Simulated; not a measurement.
# La_Ca in CaO (Fm-3m), charge +1, part 2 of 2

One charge state (+1) of a substitutional impurity in CaO (Fm-3m), run in a cell of 54 host atoms with 1 Ca taken out and 1 La put in.

Plane-wave PAW DFT, r2SCAN; relaxation and single points of a defect supercell at fixed charge in a uniform background.

So far: Set-up; Relaxing the atoms, r2SCAN.

### 3. Levels and charges at this geometry

Level of this step: plane-wave PAW DFT, r2SCAN; single point of a charged defect supercell on the structure relaxed with r2SCAN; PAW set soft_1.

The relaxed structure is kept and the sampling changed to a 2×2×2 shifted mesh. This run also reports how far each state near the gap is spread.

The sampling is now a 2×2×2 shifted mesh.

File qp1.point/input.yaml:

```yaml
crystal:
  checkpoint: "../qp1.relax.run"
  host: checkpoint
total_charge: 1
basis:
  ecutwfc: 500
  xc_grid: 2
hamiltonian:
  xc: r2scan
  pseudopotentials: { kind: paw, paw: { folder: soft_1 } }
kpoints:
  mp_grid: { grid: [2, 2, 2], shift: [0.5, 0.5, 0.5] }
scf:
  occupations: { method: fermi_dirac, width: 0.01 }
  max_iter: 60
output:
  forces: true
  eigenvalues: true
  charged_corrections:
    epsilon: 3.85
    static_epsilon: 16.67
    defect_position: [0.666667, 0.666667, 0.333333]
  eigenstates: { localisation: true }
  populations: true
  band_densities: [{ bands: [v1, v1] }, { bands: [c1, c1] }]
  write_density: true
  write_potential: true
  volumetric_format: npy
checkpoint:
  read: "../qp1.relax.run"
  write: "../qp1.point.run"
  compress: false
  write_wavefunctions: false
  write_every: 100000
```

Started as:

```sh
$ dft run input.yaml --threads 4 --pin off --max-ram 7536MiB --backend cpu --events-out ev --progress --plain --runs-dir out
```

Numbers of over 12 decimals in the logs are rounded to 6 here.

The program printed:

```text
[...]
crystal.checkpoint: the structure is that of <dir>, a `relax` run, at its step 4: its result, under r2scan at a charge of 1 e; 54 atoms read, 0 with a starting moment; crystal.structure_sha256 for this input is
La: projections on atomic orbitals take those of the free atom [Kr 4d10] 4f0 5s2 5p6 5d1 6s2, of charge +0.00 (hamiltonian.pseudopotentials.projection_atoms); the dataset's partial waves leave at most 1.9e-5 of an orbital's norm unspanned inside its sphere
[...]
Crystal: 54 atoms, lattice volume = 744.345 Å³
Basis set: ecut = 500 eV, 18883 PW (Γ), exchange–correlation on 150×150×150 points (8 copies of the dense FFT grid, shifted against one another)
Bands: 270, of which v1, the nominal top of the filled ones, is band 216 counted from 1 (215 counted from 0)
Symmetry: 1 space group operations
[...]
k-points: 4 of 8 (time reversal used)
[...]
Stability of the state it starts from, as read at its close in the unpolarized treatment: not read negative (Ritz values of 1 − χ₀K, real part plus size of imaginary part, from 1.0 to 1.5, by its mixing steps under no symmetry)
[...]
SCF iter   6: F=-69094.237120 eV  HF=-69094.237120 eV  |F-HF|=1.70e-9  |Δ(HF+E_count)|=   1.65e-7  Δρ=1.83e-6  dr2=1.97e-8  dr2_τ=3.06e-9  ethr=2.31e-11  ⟨swp⟩=20.8  Hψ=10370  notcnv=0
SCF 1 converged in 6 iterations: F = -69094.237120 eV  dr2 = 1.97e-8
[...]
SCF converged after 6 iterations
Free energy (F): -69094.237120 eV
[...]
Internal energy: -69094.237120 eV  (E = F + TS)
E sigma→0 (E₀):  -69094.237120 eV
Fermi energy:    9.790234 eV
[...]
--- Forces (eV/Å), atoms counted from 1 ---
  atom   1  Ca    -0.00166628    -0.00257355    -0.00486794
  atom   2  O      0.00127315     0.00094826    -0.00049943
  [... 10 atoms left out ...]
  atom  13  Ca     0.00486072    -0.00006209    -0.00542790
  [... 1 atom left out ...]
  atom  15  Ca     0.00083535    -0.00560953    -0.00558775
  [... 12 atoms left out ...]
  atom  28  O     -0.00127028    -0.00232551    -0.01387687
  [... 3 atoms left out ...]
  atom  32  O     -0.00264208    -0.01448112    -0.00139131
  [... 1 atom left out ...]
  atom  34  O      0.01368626     0.00189675     0.00081307
  [... 4 atoms left out ...]
  atom  39  Ca    -0.00621943     0.00101521    -0.00528044
  [... 4 atoms left out ...]
  atom  44  O     -0.01361826    -0.00251387    -0.00070465
  [... 1 atom left out ...]
  atom  46  O      0.00199446     0.01371039     0.00158967
  [... 3 atoms left out ...]
  atom  50  O      0.00125221     0.00158419     0.01355546
  atom  51  La     0.00050922     0.00021713    -0.00039814
  [... 3 atoms left out ...]
  max |Σ_I F_I| component: 1.74e-2 eV/Å
--- Charged-cell corrections in eV (Makov–Payne, q = +1.000 e, ε = 3.850 of the electrons, 16.670 with the ions) ---
[...]
E_corr1          = +0.595995  (monopole, q²α_M/2εL)
  F Makov-Payne    = n/a  (the rows are of the electrons' constant alone; dft place-levels tells what screens the charge)
[...]
--- Band table (eV) ---
[...]
[... further k-points left out ...]
--- Löwdin populations: 54 sites ---
  site symbol       q [e]
     0     Ca      8.3338
     1      O      7.3640
  [... 10 atoms left out ...]
    12     Ca      8.3209
  [... 1 atom left out ...]
    14     Ca      8.3209
  [... 12 atoms left out ...]
    27      O      7.1515
  [... 3 atoms left out ...]
    31      O      7.1514
  [... 1 atom left out ...]
    33      O      7.1514
  [... 4 atoms left out ...]
    38     Ca      8.3209
  [... 4 atoms left out ...]
    43      O      7.1514
  [... 1 atom left out ...]
    45      O      7.1514
  [... 3 atoms left out ...]
    49      O      7.1514
    50     La     10.4458
  [... 3 atoms left out ...]
  spilling = 0.017348 (of n_electrons = 432.000000)
--- Band densities, each state counted as filled ---
  window                                       electrons  max residual (eV)  cut levels
  bands: [v1, v1]                               2.000000             2.1e-9           1
  bands: [c1, c1]                               2.000000             8.6e-5           0
```

Run time: 90 s. Hardware: 4 threads of Arm Neoverse V2, shared host; peak memory 4.8 GiB; 5.9 min of CPU time.

In the SCF lines HF is the Harris–Foulkes energy and dr2 the Hartree energy of the density residual, in eV; the loop may stop once dr2 is under the threshold and the program's other checks hold. Hψ counts applications of the Hamiltonian.

Under r2SCAN at a 2×2×2 shifted mesh the largest force component on this structure is 0.01 eV/Å.

States next to the filling edge at the first k-point, on the run's own zero (eigenstates.tsv). The participation number counts the atoms that a state is spread over, of 54; bands count from 0.

| spin | band | energy (eV) | occupation | participation | largest share on | share |
| --- | --- | --- | --- | --- | --- | --- |
| both | 210 | 7.323 | 2.00 | 19.1 | O30 | 0.08 |
| both | 211 | 7.328 | 2.00 | 13.0 | O6 | 0.13 |
| both | 212 | 7.328 | 2.00 | 12.9 | O32 | 0.15 |
| both | 213 | 7.445 | 2.00 | 24.8 | O30 | 0.06 |
| both | 214 | 7.584 | 2.00 | 25.6 | O26 | 0.05 |
| both | 215 | 7.584 | 2.00 | 25.6 | O26 | 0.05 |
| both | 216 | 12.206 | 0.00 | 36.9 | La51 | 0.09 |
| both | 217 | 12.234 | 0.00 | 36.2 | La51 | 0.09 |
| both | 218 | 12.234 | 0.00 | 36.2 | La51 | 0.09 |
| both | 219 | 12.679 | 0.00 | 30.3 | La51 | 0.12 |
| both | 220 | 12.772 | 0.00 | 42.9 | La51 | 0.04 |

Under r2SCAN at the first k-point of a 2×2×2 shifted mesh, the highest filled state is spread over 26 of 54 atoms, and the lowest empty one, 4.62 eV above it, is spread over 37 of 54 atoms.

Löwdin populations of the atoms near the centre, and their excess over far atoms of the same element, which can also hold differences between inequivalent host sites (the log counts sites from 0):

```csv
atom,distance from the centre (Å),electrons,excess
La51,0.00,10.446,-
O50,2.41,7.151,-0.213
O46,2.41,7.151,-0.213
O34,2.41,7.151,-0.213
O44,2.41,7.151,-0.213
O32,2.41,7.151,-0.213
O28,2.42,7.151,-0.213
Ca15,3.44,8.321,-0.014
```

Smooth density of the highest filled band in the ac plane at fractional y = 0.667, through the centre, with atoms of Ca and La within 0.45 Å of it.

Ten steps, logarithmic in the rise over the least value, from '_' (0.05 × 1e-3 Å⁻³) to '@' (1.52 × 1e-3 Å⁻³), each cell a mean:
```
%%%%%%********++**%%@@@@##++++++++++**%%@@%%**##%%%%##++##
%%%%****##%%%%##++**%%%%**++**####**==**%%%%**##%%@@@@##++
++**++..++##%%%%##++****++::++##%%##**==****====##@@@@%%**
++**##**::==##%%##++**%%%%**==++####**==++****====##%%%%##
++##%%%%**----**##++**%%@@%%##====**++==++######====**##**
++**%%%%%%**====####++##@@@@%%**==####++==##%%%%##====**##
##++**######**##%%%%##++%%%%%%##**%%@@%%==++**##**++##@@@@
@@%%**++++++++##%%%%%%**++******++##%%%%%%##++++++++**@@@@
@@@@%%**######++**####**++======----++##%%%%****####****##
%%%%##**##@@@@%%******==..--++++++==--++****++##%%@@@@##++
++++==::**%%@@@@%%**====....==******==----::::++%%@@@@%%**
++****++--**%%@@%%##====++==--==****++----==::::++%%@@%%##
==**####**--==**##**====****==--==****==--====--..++**##**
++**##%%##**==**##**--==******++++**##++--==++==--..--****
##++++**##****%%@@%%++::==++++**####%%%%++========--==##%%
%%##++========**%%%%##**----====++##@@@@%%**==------==**%%
%%@@%%**++++++==++##%%%%++----==--==**%%@@%%##++++==----**
##%%%%****######++**####==::==========**####********++----
++****--==##%%%%**++++**++--..==++======****++==++****++--
**%%%%##====**##**++**%%%%##==..--====--++**++==--++++++==
**%%@@@@##++--++++++**%%@@@@##++..------==****++==::--====
++##@@@@@@##++++##****%%@@@@%%##==--====--++****++--__--++
##++##%%%%%%**##@@@@##**##%%%%##**##%%##==::==++======++##
%%%%**++****++**@@@@@@##++****++++##%%%%##++==++++++++**%%
```
Columns run along a (10.2 Å), rows up along c (10.2 Å). Atoms in or near the plane, at fractional coordinates: Ca at (0.00, 0.00), Ca at (0.00, 0.33), Ca at (0.00, 0.67), Ca at (0.33, 0.00), Ca at (0.33, 0.33), Ca at (0.33, 0.67), Ca at (0.67, 0.00), La at (0.67, 0.33), Ca at (0.67, 0.67).

Smooth density of the lowest empty band in the ac plane at fractional y = 0.667, through the centre, with atoms of Ca and La within 0.45 Å of it.

Values in units of 1e-2 Å⁻³, 13 rows by 16 columns, each cell a mean:
```
0.9 0.8 0.3 0.2 0.4 0.6 0.6 0.3 0.2 0.3 0.8 0.9 0.4 0.2 0.2 0.5
0.3 0.5 0.3 0.3 0.2 0.2 0.3 0.2 0.2 0.3 0.3 0.5 0.3 0.2 0.2 0.2
0.2 0.3 0.3 0.4 0.4 0.2 0.2 0.2 0.2 0.4 0.4 0.3 0.2 0.2 0.2 0.2
0.5 0.3 0.2 0.4 0.9 0.7 0.3 0.2 0.2 0.5 1.0 0.6 0.2 0.2 0.4 0.6
0.6 0.5 0.2 0.2 0.5 0.9 0.8 0.3 0.3 0.4 0.9 0.8 0.4 0.2 0.3 0.6
0.4 0.3 0.2 0.2 0.2 0.4 0.7 0.5 0.4 0.4 0.5 0.8 0.3 0.2 0.2 0.3
0.2 0.2 0.2 0.2 0.2 0.2 0.3 0.5 0.8 0.9 0.8 0.8 0.5 0.3 0.2 0.2
0.5 0.3 0.3 0.4 0.6 0.5 0.4 0.5 1.0 1.4 1.2 1.8 1.1 0.6 0.5 0.6
0.9 0.7 0.3 0.4 0.9 0.9 0.9 0.5 0.9 1.4 0.8 1.0 1.4 0.7 0.6 0.9
0.6 0.6 0.3 0.3 0.3 0.6 0.6 0.5 0.7 1.6 1.6 1.1 1.3 0.7 0.4 0.4
0.2 0.2 0.2 0.2 0.2 0.2 0.2 0.2 0.3 0.7 0.9 0.8 0.9 0.7 0.4 0.3
0.3 0.2 0.2 0.2 0.4 0.3 0.2 0.2 0.2 0.5 0.7 0.4 0.4 0.5 0.6 0.6
0.7 0.3 0.2 0.3 0.6 0.7 0.5 0.2 0.2 0.5 0.9 0.7 0.3 0.3 0.5 1.0
```
Columns run along a (10.2 Å), rows up along c (10.2 Å). Atoms in or near the plane, at fractional coordinates: Ca at (0.00, 0.00), Ca at (0.00, 0.33), Ca at (0.00, 0.67), Ca at (0.33, 0.00), Ca at (0.33, 0.33), Ca at (0.33, 0.67), Ca at (0.67, 0.00), La at (0.67, 0.33), Ca at (0.67, 0.67).

Valence density in the ac plane at fractional y = 0.667, through the centre, with atoms of Ca and La within 0.45 Å of it. It is the smooth field of the valence electrons, not physical close to the nuclei.

Ten even steps from '0' (0.1 e/Å³) to '9' (6.4 e/Å³), each cell a mean:
```
87300000278610000148841000015
34200000013310000002420000001
00000000000000000000000000000
00000000000000000000000000000
00000000000000000000000000000
00000001110000000111000000011
41000002663000000366300000146
95100001698300000279720000149
87300000268510000037741000015
23200000012210000001320000001
00000000000000000000000000000
00000000000000000000000000000
00000000000000000000000000000
00000000110000000111000000011
41000002553000001222200000136
96200002798300000222220000038
87300000378510000122221000014
23200000023310000012221000000
00000000000000000000110000000
00000000000000000000000000000
00000000000000000000000000000
00000000110000000010000000011
41000002553000000354200000135
95100001698400000379620000048
```
Columns run along a (10.2 Å), rows up along c (10.2 Å). Atoms in or near the plane, at fractional coordinates: Ca at (0.00, 0.00), Ca at (0.00, 0.33), Ca at (0.00, 0.67), Ca at (0.33, 0.00), Ca at (0.33, 0.33), Ca at (0.33, 0.67), Ca at (0.67, 0.00), La at (0.67, 0.33), Ca at (0.67, 0.67).

From the caveats of place-levels on the r2SCAN run of this state at a 2×2×2 shifted mesh, each cut to its opening words:

- charge +1: it parts from the run at its places by a charge that spreads by about 2.9 Å along one vector (1.4 Å or more is wide), by its potential at epsilon 3.85, taken [...]
- charge +1: its alignment with the host at atomic sites is doubtful: the cell is too small to show whether the defect's potential has decayed: take a larger one

### 4. Summary of results

```
charge                                                                 : +1
total moment                                                           : none, the run has no spin polarisation
energy gained in the first finished relaxation of this state as set up : 0.77 eV, from the randomly displaced start
largest displacement from the ideal sites                              : 0.05 Å
neighbours of La51                                                     : O 2.41, O 2.41, O 2.41, O 2.41, O 2.41, O 2.41 Å
move of La51 off its site                                              : 0.00 Å
highest filled state at the first k-point                              : spread over 26 of 54 atoms
lowest empty state at the first k-point                                : 4.62 eV above it, spread over 37 of 54 atoms
```

In words: At charge +1 the cell relaxes by 0.77 eV from its start (a figure that depends in part on that start) in its first finished relaxation; after the last one (r2SCAN) atoms stand up to 0.05 Å from the ideal sites; at the first k-point the highest filled state is spread over 26 of 54 atoms and the lowest empty one lies 4.62 eV above it. place-levels (r2SCAN) holds charge +1 at 0 μB, and puts (+1/0) at 4.18 eV above the valence top, with a gap of 4.20 eV. The energy fell by 0.769 eV from the randomly displaced start; against the sites as typed, Ca39 ends farthest off, by 0.05 Å, once the mean shift is taken out. Against a neutral run at the same places, place-levels reads the difference in charge as wide (2.86 Å where it is widest against the cell, wide from 1.44 Å); the carrier so read can be that of either run. What this leaves open: r2SCAN makes the gap too small and tends to spread out bound carriers; spin–orbit coupling, which can matter with heavy atoms, is left out.

[Logs are printed without paths, hosts, clocks, repeated set-up lines and the standing remarks that a program may print on its own settings, such as how far it seeks lower states.]

[Hosts, paths, dates, database ids (printed as entryN), source tags and the programs' standing remarks are cut or masked in the printed files.]

[A defect's name tells the site on which it was built; relaxed atoms can leave that site.]

[For some hosts the program warned that the k-mesh of the response run may be too coarse for force constants and the static dielectric constant; such warnings are not shown here.]
